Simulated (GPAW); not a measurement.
# How the form of the self-energy moves the gap of CdI2 (P-3m1)

Aim: compare treatments of exchange, screening and correlation for the gap of CdI2 (P-3m1).

Method: PBE and many-body steps on it, plane waves, in GPAW 26.7.0.

**1. The structure**

The structure is trigonal, space group P-3m1 (No. 164). Conventional cell: a = 4.244 Å, b = 4.244 Å, c = 6.859 Å, α = 90.00°, β = 90.00°, γ = 120.00°. Nearest to Cd lie 6 I at 2.99 Å. Nearest to I lie 3 Cd at 2.99 Å. Farther neighbours and most contacts between anions are not listed.

Coordinates:

```xyz
3
Lattice="4.2440 0.0000 0.0000 -2.1220 3.6754 0.0000 0.0000 0.0000 6.8590" Properties=species:S:1:pos:R:3 pbc="T T T"
Cd    0.0000    0.0000    0.0000
I     0.0000    2.4503    1.7093
I     2.1220    1.2251    5.1497
```

The cell and positions come from the Crystallography Open Database and are kept as given unless a step says otherwise. Spin-orbit coupling is left out unless a step names it.

**2. Empty states on the mesh, 3×3×2 mesh, 137 bands**

This step: GPAW 26.7.0; DFT, PBE, plane waves, PAW.

The sums over transitions need many empty states on a uniform mesh; this step solves for them.

File run.py:

```python
import json
import numpy as np
from gpaw.mpi import world
from gpaw import GPAW

calc = GPAW('gs.gpw').fixed_density(kpts={'size': (3, 3, 2), 'gamma': True},
    nbands=159,
    convergence={'bands': 137},
    txt='nscf.txt')
calc.write('full.gpw', mode='all')
res = {}
kpts = calc.get_ibz_k_points()
res['kpts'] = kpts
res['eigenvalues'] = [calc.get_eigenvalues(kpt=k) for k in range(len(kpts))]
res['n_electrons'] = calc.get_number_of_electrons()

if world.rank == 0:
    with open('result.json', 'w') as f:
        json.dump(res, f, default=lambda x: x.tolist())
```

The run is started by

```sh
$ mpirun -n 4 gpaw python run.py
```

Numbers of over 12 decimals in the logs are rounded to 6 here.

What it wrote:

```text
Diagonalizing LCAO Hamiltonian
Converting LCAO to pw mode
convergence criteria:
- Maximum integral of absolute [eigenst]ate change: 4e-08 eV^2 / valence electron
maximum number of iterations: 100

SCF iterations
|iter     |     time |      energy | eigst |  dens |
|iter:   1|  |             | +4.15 |       |
|iter:   2|  |             | +2.97 |       |
|iter:   3|  |             | +1.90 |       |
[...]
|iter:  16|  |             | -7.08 |       |
|iter:  17|  |             | -7.40 |       |
|iter:  18|  |             | -7.65c|       |
SCF steps: 18
  __  _  _
 | _ |_)|_||  |
 |__||  | ||/\| - 26.7.0

Input parameters:
  mode=PW(ecut=450.000000),
  convergence={'bands': 137},
  gpts=array([21, 21, 35]),
  kpts=MonkhorstPack(size=(3, 3, 2), gamma=True),
  maxiter=100,
  nbands=159,
  occupations=Occupations(name='fermi-dirac', width=0.001, fixmagmom=False),
  parallel={},
  xc=XC(name='PBE')
# Writing to full.gpw (mode='all')
  [... matrices ...]

timing:  # [seconds]
  Total: 0.050  # ━━━━━━━━━━━━━━━━━━━━━━━━━━━━━━━━━━━━━━━━━━━━━━━━━━━━━━━━━━━
```

It took 26 s on 4 MPI ranks of Arm Neoverse V1, shared host; peak memory 0.81 GiB; 1.7 min of CPU time.

This step gave:

| Property | Result |
| --- | --- |
| gap | 2.504 eV |
| k of the valence top | 0, 0, 0.5 |
| k of the conduction bottom | 0, 0, 0 |
| least direct gap | 2.637 eV |
| k points computed | 6 |
| lowest point of the top converged band, above the valence top | 58.2234 eV |

On this mesh the gap is 2.504 eV.

**3. G0W0, Godby-Needs plasmon pole**

Now the one-shot GW correction: screening in the RPA, then the self-energy of the levels asked for.

This step: G0W0 with a vertex from the rALDA kernel on PBE, plane waves, PAW.

File run.py:

```python
import json
import numpy as np
from gpaw.mpi import world
from gpaw.response.g0w0 import G0W0

gw = G0W0('full.gpw',
    filename='gw',
    kpts=[0, 1],
    bands=(11, 15),
    ecut=65,
    nbands=127,
    integrate_gamma='WS',
    ppa=True,
    xc='rALDA',
    fxc_mode=None,
    fxc_modes=['GWP', 'GWS', 'GWG'],
    do_GW_too=True)
gw.calculate()
res = {mode: {k: v for k, v in r.items() if k != 'sigma_eskwn'}
       for mode, r in gw.all_results.items()}

if world.rank == 0:
    with open('result.json', 'w') as f:
        json.dump(res, f, default=lambda x: x.tolist())
```

The run is started by

```sh
$ mpirun -n 4 gpaw python run.py
```

What it wrote:

```text
Using integrator: PointIntegrator
FrequencyGridDescriptor(from 0.000+0.000j to 0.000+27.211j eV, 2 points)
Nonperiodic BCs:  [False False False]
Using integrator: PointIntegrator
FrequencyGridDescriptor(from 0.000+0.000j to 0.000+27.211j eV, 2 points)
Nonperiodic BCs:  [False False False]
  ___  _ _ _
 |   || | | |
 | | || | | |
 |__ ||_____|
 |___|

BZ k-points: Symmetries present (total): 12

  [... matrices ...]
18 k-points: 3 x 3 x 2 Monkhorst-Pack grid + [0.000000,0.000000,1/4]
6 k-points in the irreducible part of the Brillouin zone
       k-points in crystal coordinates                weights
   0:     0.00000000    0.00000000    0.00000000          1/18
   1:     0.00000000    0.00000000    0.50000000          1/18
   2:     0.33333333    0.00000000    0.00000000          6/18
   3:     0.33333333    0.00000000    0.50000000          6/18
   4:     0.33333333    0.33333333    0.00000000          2/18
   5:     0.33333333    0.33333333    0.50000000          2/18

Distributing spins, k-points and bands (1 x 2 x 4) over 4 processes
Number of blocks: 1

Quasi particle states:
k-points (IBZ indices): [0, 1]
Band range: (11, 15)
  [... matrices ...]
Computational parameters:
Plane wave cut-off: 65 eV
Number of bands: 127
Coulomb cutoff: None
Broadening: 0.1 eV

fxc modes: GW, GWG, GWP, GWS
Kernel: rALDA
Using Godby-Needs plasmon-pole approximation:
  Fitting energy: i*E0, E0 = 1.000 Hartree
Summing all q:

Calculating screened Coulomb potential
No Coulomb truncation
FrequencyGridDescriptor(from 0.000+0.000j to 0.000+27.211j eV, 2 points)
Removing empty qpoint cache files...

Calculating chi0 body with:
    Ground state adapter containing:
    Number of spins: 1
    Number of kpoints: 18
    Number of irreducible kpoints: 6
    Number of completely occupied states: 13
    Number of partially occupied states: 13
    Occupied states memory: 3.061752 M / cpu

    Linear response parametrization:
    q_c: [0.0, 0.0, 0.0]
    Number of frequency points: 2
    Planewave cutoff: 65.0
    Number of bands: 127
    Number of planewaves: 135
    Broadening (eta): 1e-06
    comm.size: 4
    kncomm.size: 4
    blockcomm.size: 1

    Memory estimate of potentially large arrays:
        chi0_wGG: 0.556183 M / cpu
Integrating chi0 body.

Symmetries of q_c:
    Direct symmetries (Uq -> q): 12
    Indirect symmetries (TUq -> q): 0
In total 12 allowed symmetries.

  [... matrices ...]
6 groups of equivalent kpoints. 66.666667% reduction.

Integral kind: response function
Integrating chi0 head and wings.

Symmetries of q_c:
    Direct symmetries (Uq -> q): 12
    Indirect symmetries (TUq -> q): 0
In total 12 allowed symmetries.

  [... matrices ...]
6 groups of equivalent kpoints. 66.666667% reduction.

Integral kind: response function wings
Calculating rALDA kernel at 65.0 eV cutoff
q point 0 complete
q point 1 complete
q point 2 complete
q point 3 complete
q point 4 complete
q point 5 complete

Calculating chi0 body with:
    Ground state adapter containing:
    Number of spins: 1
    Number of kpoints: 18
    Number of irreducible kpoints: 6
[... the further q-points ...]

Results:
f:      Occupation numbers
eps:     KS-eigenvalues [eV]
vxc:     KS vxc [eV]
exx:     Exact exchange [eV]
sigma:   Self-energies [eV]
dsigma:  Self-energy derivatives
Z:       Renormalization factors
qp:      QP-energies [eV]

k-point 0 (0): (0.000, 0.000, 0.000)                GWP
band       f     eps     vxc     exx   sigma  dsigma       Z      qp
                                                                  GWP
  11   1.000   2.746 -16.015 -18.843   2.149  -0.267   0.789   2.210
  12   1.000   2.758 -15.114 -17.773   2.005  -0.269   0.788   2.243
  13   0.000   5.396 -13.292  -9.172  -3.383  -0.230   0.813   5.995
  14   0.000   7.359  -9.936  -5.792  -3.774  -0.224   0.817   7.662
                                                                  GWS
  11   1.000   2.746 -16.015 -18.843   2.342  -0.235   0.810   2.352
  12   1.000   2.758 -15.114 -17.773   2.220  -0.236   0.809   2.403
[...]
GWG
[...]
GW
[...]
k-point 1 (1): (0.000, 0.000, 0.500)                GWP
band       f     eps     vxc     exx   sigma  dsigma       Z      qp
                                                                  GWP
[...]
GWS
[...]
GWG
[...]
GW
[...]
12   1.000   2.892 -16.234 -19.005   2.115  -0.251   0.799   2.368
  13   0.000   6.519 -14.884 -10.473  -3.308  -0.229   0.814   7.417
  14   0.000   7.413 -10.297  -6.073  -3.644  -0.213   0.824   7.891
```

It took 84 s on 4 MPI ranks; peak memory 3.2 GiB.

This step gave:

| Quantity | Value |
| --- | --- |
| gap with the vertex in the polarisability | 3.616 eV |
| gap with the vertex in the self-energy | 3.906 eV |
| gap with the vertex in both | 3.800 eV |
| G0W0 gap on the points computed | 3.739 eV |
| least direct G0W0 gap on the computed points | 3.867 eV |
| Z at the valence top | 0.7991 |
| Z at the conduction bottom | 0.8208 |
| starting gap on the mesh | 2.504 eV |
| k of the valence top | 0, 0, 0.5 |
| k of the conduction bottom | 0, 0, 0 |

The gap on the mesh goes from 2.50 eV to 3.74 eV, a correction of +1.24 eV.

**4. G0W0 with rALDA vertex**

Edit run.py of step 3 so:

```diff
@@ -9,4 +9,4 @@
     bands=(11, 15),
-    ecut=65,
-    nbands=127,
+    ecut=39,
+    nbands=59,
     integrate_gamma='WS',
@@ -14,5 +14,3 @@
     xc='rALDA',
-    fxc_mode=None,
-    fxc_modes=['GWP', 'GWS', 'GWG'],
-    do_GW_too=True)
+    fxc_mode='GWG')
 gw.calculate()
```

The run is started by

```sh
$ mpirun -n 4 gpaw python run.py
```

What it wrote:

```text
Using integrator: PointIntegrator
FrequencyGridDescriptor(from 0.000+0.000j to 0.000+27.211j eV, 2 points)
Nonperiodic BCs:  [False False False]
Using integrator: PointIntegrator
FrequencyGridDescriptor(from 0.000+0.000j to 0.000+27.211j eV, 2 points)
Nonperiodic BCs:  [False False False]
  ___  _ _ _
 |   || | | |
 | | || | | |
 |__ ||_____|
 |___|

BZ k-points: Symmetries present (total): 12

  [... matrices ...]
18 k-points: 3 x 3 x 2 Monkhorst-Pack grid + [0.000000,0.000000,1/4]
6 k-points in the irreducible part of the Brillouin zone
       k-points in crystal coordinates                weights
   0:     0.00000000    0.00000000    0.00000000          1/18
   1:     0.00000000    0.00000000    0.50000000          1/18
   2:     0.33333333    0.00000000    0.00000000          6/18
   3:     0.33333333    0.00000000    0.50000000          6/18
   4:     0.33333333    0.33333333    0.00000000          2/18
   5:     0.33333333    0.33333333    0.50000000          2/18

Distributing spins, k-points and bands (1 x 2 x 4) over 4 processes
Number of blocks: 1

Quasi particle states:
k-points (IBZ indices): [0, 1]
Band range: (11, 15)
  [... matrices ...]
Computational parameters:
Plane wave cut-off: 39 eV
Number of bands: 59
Coulomb cutoff: None
Broadening: 0.1 eV

fxc modes: GWG
Kernel: rALDA
Using Godby-Needs plasmon-pole approximation:
  Fitting energy: i*E0, E0 = 1.000 Hartree
Summing all q:

Calculating screened Coulomb potential
No Coulomb truncation
FrequencyGridDescriptor(from 0.000+0.000j to 0.000+27.211j eV, 2 points)
Removing empty qpoint cache files...

Calculating chi0 body with:
    Ground state adapter containing:
    Number of spins: 1
    Number of kpoints: 18
    Number of irreducible kpoints: 6
    Number of completely occupied states: 13
[...]
Number of frequency points: 2
    Planewave cutoff: 39.0
    Number of bands: 59
    Number of planewaves: 55
    Broadening (eta): 1e-06
    comm.size: 4
    kncomm.size: 4
    blockcomm.size: 1

    Memory estimate of potentially large arrays:
        chi0_wGG: 0.092316 M / cpu
Integrating chi0 body.

Symmetries of q_c:
    Direct symmetries (Uq -> q): 12
    Indirect symmetries (TUq -> q): 0
In total 12 allowed symmetries.

  [... matrices ...]
6 groups of equivalent kpoints. 66.666667% reduction.

Integral kind: response function
Integrating chi0 head and wings.

Symmetries of q_c:
    Direct symmetries (Uq -> q): 12
    Indirect symmetries (TUq -> q): 0
In total 12 allowed symmetries.

  [... matrices ...]
6 groups of equivalent kpoints. 66.666667% reduction.

Integral kind: response function wings
Calculating rALDA kernel at 39.0 eV cutoff
q point 0 complete
q point 1 complete
q point 2 complete
q point 3 complete
q point 4 complete
q point 5 complete

Calculating chi0 body with:
    Ground state adapter containing:
    Number of spins: 1
    Number of kpoints: 18
    Number of irreducible kpoints: 6
[... the further q-points ...]

Results:
f:      Occupation numbers
eps:     KS-eigenvalues [eV]
vxc:     KS vxc [eV]
exx:     Exact exchange [eV]
sigma:   Self-energies [eV]
dsigma:  Self-energy derivatives
Z:       Renormalization factors
qp:      QP-energies [eV]

k-point 0 (0): (0.000, 0.000, 0.000)                GWG
band       f     eps     vxc     exx   sigma  dsigma       Z      qp
                                                                  GWG
  11   1.000   2.746 -16.015 -18.843   2.531  -0.240   0.807   2.506
  12   1.000   2.758 -15.114 -17.773   2.447  -0.240   0.807   2.588
  13   0.000   5.396 -13.292  -9.172  -2.719  -0.204   0.831   6.560
[...]
k-point 1 (1): (0.000, 0.000, 0.500)                GWG
band       f     eps     vxc     exx   sigma  dsigma       Z      qp
                                                                  GWG
[...]
13   0.000   6.519 -14.884 -10.473  -2.750  -0.213   0.824   7.888
  14   0.000   7.413 -10.297  -6.073  -3.086  -0.200   0.833   8.362
```

Run time: 23 s. Hardware: 4 MPI ranks; peak memory 2.1 GiB.

Numbers from this step:

| Quantity | Value |
| --- | --- |
| quasiparticle gap on the points computed | 3.884 eV |
| least direct quasiparticle gap on the computed points | 3.972 eV |
| Z at the valence top | 0.8077 |
| Z at the conduction bottom | 0.8308 |
| starting gap on the mesh | 2.504 eV |
| k of the valence top | 0, 0, 0.5 |
| k of the conduction bottom | 0, 0, 0 |

Against G0W0 in GPAW (3×3×2 mesh, 127 bands, screening to 65 eV, Godby-Needs plasmon pole), the gap moves by +0.144 eV.

**5. Side by side**

Times are wall times on 4 MPI ranks of Arm Neoverse V1, shared host, good to a factor of about two.

| run | mesh | bands | screening cutoff (eV) | DFT gap (eV) | gap on the mesh (eV) | direct (eV) | time |
| --- | --- | --- | --- | --- | --- | --- | --- |
| G0W0, Godby-Needs plasmon pole | 3×3×2 | 127 | 65 | 2.504 | 3.739 | 3.867 | 84 s |
| G0W0 with rALDA vertex | 3×3×2 | 59 | 39 | 2.504 | 3.884 | 3.972 | 23 s |

**6. Summary of results**

```json
{"G0W0, Godby-Needs plasmon pole": "3.739 eV", "G0W0 with rALDA vertex": "3.884 eV", "known limits": "not at the basis limit; no spin-orbit coupling; coarse k mesh"}
```

What this shows: G0W0 with rALDA vertex: +0.144 eV against G0W0, Godby-Needs plasmon pole, at other bands or cutoff, so not like for like. With the rALDA kernel as a vertex the gap is 3.62 eV (in the polarisability), 3.91 eV (in the self-energy) and 3.80 eV (in both), against 3.74 eV without. Bands and cutoff are finite, so the gap is not at the basis limit. The miss can reach some tenths of an eV and take either sign; the mesh is an error of its own. These stock PAW sets were not made for GW; the filled d or f shell of I lies in the frozen core, which bears on start and correction. In the G0W0 runs levels were corrected at 2 k points alone, so a gap called «on the mesh» is the least over those, and an edge elsewhere would be missed. The 3×3×2 mesh is coarse for this cell, which bears on the long-range parts of exchange and screening. Mesh or cutoff lie under what a gap needs, so these runs test behaviour and cost; their gaps are not to be quoted. The many-body steps are scalar-relativistic: spin-orbit coupling is not in them.

[Paths, hosts, dates, memory and timing lines, banners, echoed tables and standing remarks are left out of the program output.]

[Logs are printed without paths, hosts, clocks, repeated set-up lines and the standing remarks that a program may print on its own settings, such as how far it seeks lower states.]

[Runs of the session that timed out or met a known fault of the program may be left out.]

[Hosts, paths, dates, database ids (printed as entryN), source tags and the programs' standing remarks are cut or masked in the printed files.]
